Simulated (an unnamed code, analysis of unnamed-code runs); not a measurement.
## monolayer As2Se3 with As_Se (site 1)

Question: what does As_Se (site 1) cost in monolayer As2Se3, which spin state does it take, and where do its states lie against the vacuum level? Model: a cell of 30 host atoms with 1 Se taken out and 1 As put in, with vacuum above and below.

Main program and level: unnamed code; plane-wave PAW DFT, PBE; supercells relaxed in a periodic cell with vacuum, the primitive cell and the final single points with the Coulomb interaction cut along the normal.

Most raw output is cut from this account.

## Step 1: The structure

The cell holds 30 atoms: 13 As and 17 Se. Cell: a = 13.641 Å, b = 12.060 Å, c = 33.000 Å, α = 90.0°, β = 90.0°, γ = 90.0°. It derives from As2Se3 (As2Se3 monolayer (from P2_1/c)), repeated 3×1×1. Vacuum lies along c. Nearest the centre at fractional (0.450, 0.422, 0.456): As18 at 0.00 Å, As12 at 2.41 Å, As14 at 2.46 Å, As24 at 3.50 Å, Se20 at 3.53 Å, Se10 at 3.74 Å, Se6 at 3.75 Å, Se16 at 3.75 Å.

Coordinates:

```xyz
30
Lattice="13.6413 0.0562 0.0000 -0.0483 12.0601 0.0000 0.0000 0.0000 33.0000" Properties=species:S:1:pos:R:3
As    0.0123    0.0080   15.8356
As    2.2617    6.0474   17.1644
As    2.2480    9.4275   17.1632
As   -0.0014    3.3880   15.8368
Se    1.5567   10.3704   15.0554
Se    3.8544    4.3497   17.9446
Se    3.8270   11.1380   17.9432
Se    1.5777    5.0986   15.0568
Se    1.4250    1.7034   16.9166
Se    3.6744    7.7428   16.0834
As    4.5594    0.0267   15.8356
As    6.8088    6.0662   17.1644
As    6.7951    9.4462   17.1632
As    4.5457    3.4068   15.8368
Se    6.1038   10.3892   15.0554
Se    8.4015    4.3685   17.9446
Se    8.3741   11.1568   17.9432
As    6.1247    5.1174   15.0568
Se    5.9721    1.7222   16.9166
Se    8.2214    7.7616   16.0834
As    9.1065    0.0455   15.8356
As   11.3559    6.0849   17.1644
As   11.3422    9.4650   17.1632
As    9.0928    3.4255   15.8368
Se   10.6509   10.4079   15.0554
Se   12.9486    4.3872   17.9446
Se   12.9212   11.1755   17.9432
Se   10.6718    5.1361   15.0568
Se   10.5192    1.7409   16.9166
Se   12.7685    7.7803   16.0834
```

The cell's shortest repeat is 12.1 Å.

## Step 2: The perfect sheet

One layer is cut from the bulk crystal and relaxed, atoms and in-plane cell, with the Coulomb interaction cut along the normal so that the layer doesn't feel its images.

File cell/input.yaml:

```yaml
crystal:
  lattice:
    - [4.490684, 0.0, 0.0]
    - [-0.097444, 12.053628, 0.0]
    - [0.0, 0.0, 27.120959]
  atoms:
    - { symbol: As, position: [0.0, 0.0, 0.4798683] }
    - { symbol: As, position: [0.5, 0.5, 0.5201317] }
    - { symbol: As, position: [0.5069415, 0.7784357, 0.5275097] }
    - { symbol: As, position: [0.0069415, 0.2784357, 0.4724903] }
    - { symbol: Se, position: [0.3510323, 0.8624726, 0.4518878] }
    - { symbol: Se, position: [0.8510323, 0.3624727, 0.5481122] }
    - { symbol: Se, position: [0.8531497, 0.9191958, 0.5575378] }
    - { symbol: Se, position: [0.3531497, 0.4191958, 0.4424622] }
    - { symbol: Se, position: [0.312089, 0.1438026, 0.5166762] }
    - { symbol: Se, position: [0.812089, 0.6438026, 0.4833238] }
  periodic: [true, true, false]
basis:
  ecutwfc: 420
  xc_grid: 2
hamiltonian:
  xc: pbe
  pseudopotentials: { kind: paw, paw: { folder: soft_1 } }
kpoints:
  mp_grid: { grid: [7, 3, 1] }
scf:
  occupations: { method: fermi_dirac, width: 0.02 }
  max_iter: 100
relax:
  f_tol: 0.005
  max_steps: 60
  cell: {}
output:
  forces: true
checkpoint:
  write: "../cell.run"
  compress: false
  write_wavefunctions: false
  write_every: 100000
```

On the command line:

```console
$ dft run input.yaml --threads 32 --pin off --max-ram 84787MiB --backend cuda --events-out ev --progress --plain --runs-dir out --max-vram 78GiB
```

Wall time 8.7 s (1 × NVIDIA GB200 with 32 threads of Arm Neoverse V2, shared host); peak memory 1.5 GiB; 65 s of CPU time.

The in-plane vectors went from 4.491 and 12.054 Å, as in the bulk, to 4.547 and 12.060 Å; the layer is 2.89 Å thick between its outer atoms.

## Step 3: Does the sheet stay flat and symmetric?

The defect-free supercell is relaxed from atoms displaced by 0.08 Å at random. A buckling or a charge-density wave of the sheet itself would otherwise be counted to the defect.

File pristine.relax/input.yaml:

```yaml
crystal:
  lattice:
    - [13.6412678433, 0.0562487824, 0.0]
    - [-0.0483413964, 12.0600951732, 0.0]
    - [0.0, 0.0, 15.0]
  atoms:
    - { symbol: As, position: [0.0009040614, 0.0006583133, 0.4557096396] }
    - { symbol: As, position: [0.1675707281, 0.5006583133, 0.5442903604] }
    - { symbol: As, position: [0.1675601716, 0.7809257359, 0.5442146722] }
    - { symbol: As, position: [0.0008935049, 0.2809257359, 0.4557853278] }
[... 20 atom lines left out ...]
    - { symbol: Se, position: [0.7838308026, 0.8593482131, 0.4036952661] }
    - { symbol: Se, position: [0.9504974692, 0.3593482131, 0.5963047339] }
    - { symbol: Se, position: [0.9504828288, 0.9222198996, 0.5962116653] }
    - { symbol: Se, position: [0.7838161621, 0.4222198996, 0.4037883347] }
    - { symbol: Se, position: [0.7716263024, 0.1407545881, 0.527773286] }
    - { symbol: Se, position: [0.938292969, 0.6407545881, 0.472226714] }
basis:
  ecutwfc: 420
  xc_grid: 2
hamiltonian:
  xc: pbe
  pseudopotentials: { kind: paw, paw: { folder: soft_1 } }
kpoints:
  mp_grid: { grid: [1, 1, 1] }
scf:
  occupations: { method: fermi_dirac, width: 0.01 }
  max_iter: 100
output:
  forces: true
relax:
  f_tol: 0.015
  max_steps: 100
  random_displacement: { amplitude: 0.08, seed: 8542 }
```

Elapsed: 3.4 s, on 1 × NVIDIA GB200 with 32 threads; peak memory 1.3 GiB; 12 s of CPU time.

At the zone centre alone the symmetric supercell lies within 2 meV an atom of the primitive cell's dense mesh.

It ends 0.026 eV below the symmetric cell, so the symmetric sheet is kept as the host.

## Step 4: Band edges against the vacuum level

With the interaction cut along the normal, the potential far from the sheet is the zero of energy, so band edges and defect states of different cells share one scale, as long as a cell has no dipole along the normal.

File host/input.yaml:

```yaml
crystal:
  lattice:
    - [4.5470892811, 0.0187495941, 0.0]
    - [-0.0483413964, 12.0600951732, 0.0]
    - [0.0, 0.0, 33.0]
  atoms:
    - { symbol: As, position: [0.0027121842, 0.0006583133, 0.479868018] }
    - { symbol: As, position: [0.5027121842, 0.5006583133, 0.520131982] }
    - { symbol: As, position: [0.5026805147, 0.7809257359, 0.5200975783] }
    - { symbol: As, position: [0.0026805147, 0.2809257359, 0.4799024217] }
    - { symbol: Se, position: [0.3514924077, 0.8593482131, 0.456225121] }
    - { symbol: Se, position: [0.8514924077, 0.3593482131, 0.543774879] }
    - { symbol: Se, position: [0.8514484863, 0.9222198996, 0.5437325751] }
    - { symbol: Se, position: [0.3514484863, 0.4222198996, 0.4562674249] }
    - { symbol: Se, position: [0.3148789071, 0.1407545881, 0.5126242209] }
    - { symbol: Se, position: [0.8148789071, 0.6407545881, 0.4873757791] }
  periodic: [true, true, false]
basis:
  ecutwfc: 420
  xc_grid: 2
hamiltonian:
  xc: pbe
  pseudopotentials: { kind: paw, paw: { folder: soft_1 } }
kpoints:
  mp_grid: { grid: [3, 1, 1] }
  band_path: { path: [VBM, CBM], npoints: 1 }
scf:
  occupations: { method: fixed }
  max_iter: 100
output:
  forces: true
  eigenvalues: true
  write_potential: true
  volumetric_format: npy
```

Run time: 9.5 s. Hardware: 1 × NVIDIA GB200 with 32 threads; peak memory 2.1 GiB; 65 s of CPU time.

No search for the edges ended, so they are those of this mesh alone, and the true gap can be smaller. The valence top lies 5.60 eV and the conduction bottom 3.71 eV below the vacuum level: a gap of 1.89 eV.

## Step 5: Relaxing the neutral defect

Atoms start from random displacements, so no symmetry is imposed. The relaxation runs in a plain periodic cell, 17 Å high against 33 Å with the cut-off, with 14 Å between the perfect sheet and its image; that is cheaper, but a defect with a dipole feels the field of its images there. The electron count is odd, and the moment is held at 1 μB.

File q0_M1.relax/input.yaml:

```yaml
crystal:
  lattice:
    - [13.64126784, 0.05624878, 0.0]
    - [-0.0483414, 12.06009517, 0.0]
    - [0.0, 0.0, 17.0]
  atoms:
    - { symbol: As, position: [0.00090406, 0.00065831, 0.46092027] }
    - { symbol: As, position: [0.16757073, 0.50065831, 0.53907973] }
    - { symbol: As, position: [0.16756017, 0.78092574, 0.53901295] }
    - { symbol: As, position: [0.0008935, 0.28092574, 0.46098705] }
    - { symbol: Se, position: [0.11716414, 0.85934821, 0.41502523] }
    - { symbol: Se, position: [0.2838308, 0.35934821, 0.58497477] }
    - { symbol: Se, position: [0.28381616, 0.9222199, 0.58489265] }
    - { symbol: Se, position: [0.1171495, 0.4222199, 0.41510735] }
[... 18 atom lines left out ...]
    - { symbol: Se, position: [0.95048283, 0.9222199, 0.58489265] }
    - { symbol: Se, position: [0.78381616, 0.4222199, 0.41510735] }
    - { symbol: Se, position: [0.7716263, 0.14075459, 0.52450584] }
    - { symbol: Se, position: [0.93829297, 0.64075459, 0.47549416] }
basis:
  ecutwfc: 420
  xc_grid: 2
hamiltonian:
  xc: pbe
  pseudopotentials: { kind: paw, paw: { folder: soft_1 } }
kpoints:
  mp_grid: { grid: [1, 1, 1] }
magnetization:
  spin_polarized: true
  initial_magnetization: 1
  spin_locking: { lock_magnetization: hard }
scf:
  occupations: { method: fixed }
  max_iter: 100
output:
  forces: true
relax:
  f_tol: 0.02
  max_steps: 80
  random_displacement: { amplitude: 0.08, seed: 8492 }
```

Run time: 6.9 s. Hardware: 1 × NVIDIA GB200 with 32 threads; peak memory 1.6 GiB; 22 s of CPU time.

In the next tables energies count from the displaced start, and moves from the positions in the input.

Relaxation path:

| step | energy less that of the first step (eV) | largest force component (eV/Å) |
| --- | --- | --- |
| 1 | 0.0000 | 1.6142 |
| 2 | -0.5847 | 0.5792 |
| 3 | -0.8656 | 0.1464 |
| 4 | -0.8818 | 0.1207 |
| 5 | -0.9005 | 0.0277 |
| 6 | -0.9018 | 0.0163 |

The atoms that moved most (Å, from the sites as typed, ahead of the random displacement, the mean shift of all atoms taken out):

| atom | dx | dy | dz | length |
| --- | --- | --- | --- | --- |
| As18 | 0.177 | -0.036 | 0.010 | 0.181 |
| Se28 | -0.080 | 0.091 | 0.020 | 0.123 |
| Se17 | -0.023 | 0.104 | -0.022 | 0.108 |
| Se15 | -0.027 | -0.088 | 0.054 | 0.107 |
| Se26 | -0.047 | -0.057 | -0.049 | 0.089 |
| As13 | 0.033 | 0.018 | 0.079 | 0.087 |
| As12 | 0.035 | 0.000 | 0.074 | 0.082 |
| As14 | 0.062 | 0.001 | -0.034 | 0.071 |

The relaxed structure:

```xyz
30
Lattice="13.6413 0.0562 0.0000 -0.0483 12.0601 0.0000 0.0000 0.0000 17.0000" Properties=species:S:1:pos:R:3
As    0.0464   -0.0009    7.7741
As    2.2934    6.0212    9.2048
As    2.2650    9.4333    9.1754
As    0.0228    3.4033    7.7739
Se    1.5702   10.3241    7.0465
Se    3.8588    4.3041    9.9243
Se    3.8051   11.1739    9.9326
Se    1.5696    5.1596    7.0722
Se    1.4024    1.7111    8.8834
Se    3.6843    7.7252    8.1172
As    4.5871   -0.0017    7.8115
As    6.8560    6.0688    9.2361
As    6.8398    9.4671    9.2398
As    4.6195    3.4104    7.7999
Se    6.0895   10.3037    7.1063
Se    8.4094    4.3360    9.9890
Se    8.3637   11.2633    9.9181
As    6.3143    5.0846    7.0645
Se    6.0018    1.7047    8.8689
Se    8.2385    7.7862    8.1471
As    9.1110    0.0409    7.7724
As   11.3687    6.0954    9.1895
As   11.3597    9.4856    9.1803
As    9.0769    3.4770    7.8370
Se   10.6359   10.3654    7.0598
Se   12.9138    4.3332    9.8926
Se   12.9265   11.2319    9.8962
Se   10.6040    5.2305    7.0739
Se   10.5004    1.7475    8.8512
Se   12.7498    7.7911    8.0837
```

Neighbours of the ideal centre at the end:

| atom | distance (Å) |
| --- | --- |
| As18 | 0.193 |
| As14 | 2.394 |
| As12 | 2.488 |
| As24 | 3.466 |
| Se20 | 3.575 |
| Se10 | 3.726 |
| Se6 | 3.744 |
| Se16 | 3.798 |

With the common shift of the atoms taken out, the largest displacement is 0.18 Å, and the sheet with its defect is 0.05 Å thicker than the perfect one.

## Step 6: Energies and states on the vacuum scale

Single points with the cut-off give energies without the images along the normal, and levels against the vacuum; the images in the plane remain.

The cell differs from the one that the last finished run ended in (c 17.000 → 33.000 Å).

File q0_M1.point.pbe/input.yaml:

```yaml
crystal:
  lattice:
    - [13.64126784, 0.05624878, 0.0]
    - [-0.0483414, 12.06009517, 0.0]
    - [0.0, 0.0, 33.0]
  atoms:
    - { symbol: As, position: [0.0033974, -9.232e-05, 0.47800092] }
    - { symbol: As, position: [0.16989134, 0.49847133, 0.52135744] }
[... 7 atom lines left out ...]
    - { symbol: Se, position: [0.27234851, 0.63928845, 0.48839785] }
[... 1 atom line left out ...]
    - { symbol: As, position: [0.50436932, 0.50086406, 0.52230796] }
[... 1 atom line left out ...]
    - { symbol: As, position: [0.33963553, 0.28120075, 0.47878404] }
[... 3 atom lines left out ...]
    - { symbol: As, position: [0.46437469, 0.41944375, 0.45649829] }
[... 1 atom line left out ...]
    - { symbol: Se, position: [0.60621719, 0.64279199, 0.48930596] }
[... 3 atom lines left out ...]
    - { symbol: As, position: [0.66641272, 0.28519598, 0.47991122] }
[... 5 atom lines left out ...]
    - { symbol: Se, position: [0.93691615, 0.64164769, 0.48738201] }
  periodic: [true, true, false]
basis:
  ecutwfc: 420
  xc_grid: 2
hamiltonian:
  xc: pbe
  pseudopotentials: { kind: paw, paw: { folder: soft_1 } }
kpoints:
  mp_grid: { grid: [1, 1, 1] }
magnetization:
  spin_polarized: true
  initial_magnetization: 1
  spin_locking: { lock_magnetization: hard }
scf:
  occupations: { method: fixed }
  max_iter: 100
output:
  forces: true
  eigenvalues: true
  eigenstates: { localisation: true }
  populations: true
  band_densities: [{ bands: [v1, v1] }, { bands: [c1, c1] }]
  write_density: true
  write_potential: true
  volumetric_format: npy
checkpoint:
  write: "../q0_M1.point.pbe.run"
  compress: false
  write_wavefunctions: false
  write_every: 100000
```

The job ended after 7.1 s (1 × NVIDIA GB200 with 32 threads; peak memory 2.7 GiB).

With the cut-off the largest force on the relaxed structure is 0.019 eV/Å, so the structure stays at rest.

From eigenstates.tsv, first k-point; energies on the run's zero. The participation number counts the atoms that a state is spread over, of 30; bands count from 0.

| spin | band | energy (eV) | occupation | participation | largest share on | share |
| --- | --- | --- | --- | --- | --- | --- |
| down | 227 | -5.805 | 1.00 | 14.6 | Se26 | 0.11 |
| down | 228 | -5.775 | 1.00 | 13.0 | Se8 | 0.16 |
| down | 229 | -5.715 | 1.00 | 20.0 | Se20 | 0.11 |
| down | 230 | -5.663 | 1.00 | 16.2 | Se28 | 0.10 |
| down | 231 | -5.603 | 1.00 | 20.0 | Se30 | 0.09 |
| down | 232 | -5.487 | 1.00 | 13.4 | Se6 | 0.16 |
| down | 233 | -4.737 | 0.00 | 3.1 | As18 | 0.55 |
| down | 234 | -3.626 | 0.00 | 25.7 | As1 | 0.05 |
| down | 235 | -3.320 | 0.00 | 22.5 | As1 | 0.08 |
| down | 236 | -3.280 | 0.00 | 20.9 | As22 | 0.08 |
| down | 237 | -3.252 | 0.00 | 23.2 | As21 | 0.09 |
| up | 228 | -5.789 | 1.00 | 12.9 | Se7 | 0.16 |
| up | 229 | -5.753 | 1.00 | 19.7 | Se10 | 0.11 |
| up | 230 | -5.682 | 1.00 | 17.4 | Se27 | 0.10 |
| up | 231 | -5.623 | 1.00 | 18.6 | Se20 | 0.11 |
| up | 232 | -5.551 | 1.00 | 13.5 | As18 | 0.15 |
| up | 233 | -5.451 | 1.00 | 7.3 | As18 | 0.33 |
| up | 234 | -3.636 | 0.00 | 26.1 | As22 | 0.05 |
| up | 235 | -3.330 | 0.00 | 22.5 | As1 | 0.08 |
| up | 236 | -3.287 | 0.00 | 20.7 | As22 | 0.08 |
| up | 237 | -3.273 | 0.00 | 21.9 | As24 | 0.09 |
| up | 238 | -3.216 | 0.00 | 21.3 | As13 | 0.10 |

Under PBE at the zone centre alone, the highest filled state is spin up, spread over 7 of 30 atoms, and the lowest empty one, 0.71 eV above it, is spin down, spread over 3 of 30 atoms.

The largest moments in the atoms' spheres: As18 0.31, Se16 0.04, Se19 0.03, Se29 0.03, As24 0.01, As14 -0.01 μB.

Formation energy from total energies, with Se (trigonal (grey) selenium) and As (grey arsenic (A7)) as references:

| total moment (μB) | formation energy (eV) |
| --- | --- |
| 1 | 1.21 |

At the limits that the elements set: 1.02 eV (As-rich) and 1.49 eV (Se-rich); other compounds of these elements are not counted.

Levels in the gap that spread over about a quarter of the atoms at most (wider ones, and those within about 0.1 eV of an edge, are left out):

| spin | occupation | above the perfect sheet's valence top (eV) | atoms it spreads over |
| --- | --- | --- | --- |
| down | 0.00 | 0.86 | 3.1 |
| up | 1.00 | 0.15 | 7.3 |

## Step 7: Results

```
valence top of the perfect sheet below vacuum                               : 5.60 eV
gap of the perfect sheet (PBE), on this mesh alone                          : 1.89 eV
largest displacement, common shift taken out                                : 0.18 Å
atoms nearest to the centre                                                 : As 0.19, As 2.39, As 2.49, As 3.47, Se 3.57, Se 3.73, Se 3.74 Å
formation energy, elements as references (PBE)                              : 1.21 eV
moment of the lowest state among those obtained                             : 1 μB
levels over 0.1 eV inside the gap, on about a quarter of the atoms or fewer : 2
further levels over 0.1 eV inside the gap, spread wider                     : 1
```

**Reading.** Under PBE the neutral defect costs 1.21 eV against the perfect sheet and the elements' reference phases, with the moment held at 1 μB, the only one obtained. 2 localised Kohn–Sham levels lie inside the gap, counting those on about a quarter of the atoms or fewer and clear of the band edges; the highest filled one is 0.15 eV above the valence top; the lowest empty one is 1.03 eV below the conduction bottom. 1 more level lies inside the gap, spread over more atoms. Keep in mind: the images lie 12.1 Å apart in the plane; semilocal functionals make the gap too small and spread bound carriers; Kohn–Sham levels are not transition levels, and excitons, strong in sheets, are left out; a free-standing sheet, no substrate.

[Logs are printed without paths, hosts, clocks, repeated set-up lines and the standing remarks that a program may print on its own settings, such as how far it seeks lower states.]

[Hosts, paths, dates, database ids (printed as entryN), source tags and the programs' standing remarks are cut or masked in the printed files.]

[Maps of the electrostatic potential energy from the unnamed code leave out the sawtooth potential of an applied field or a dipole correction, so their vacuum need not be flat.]
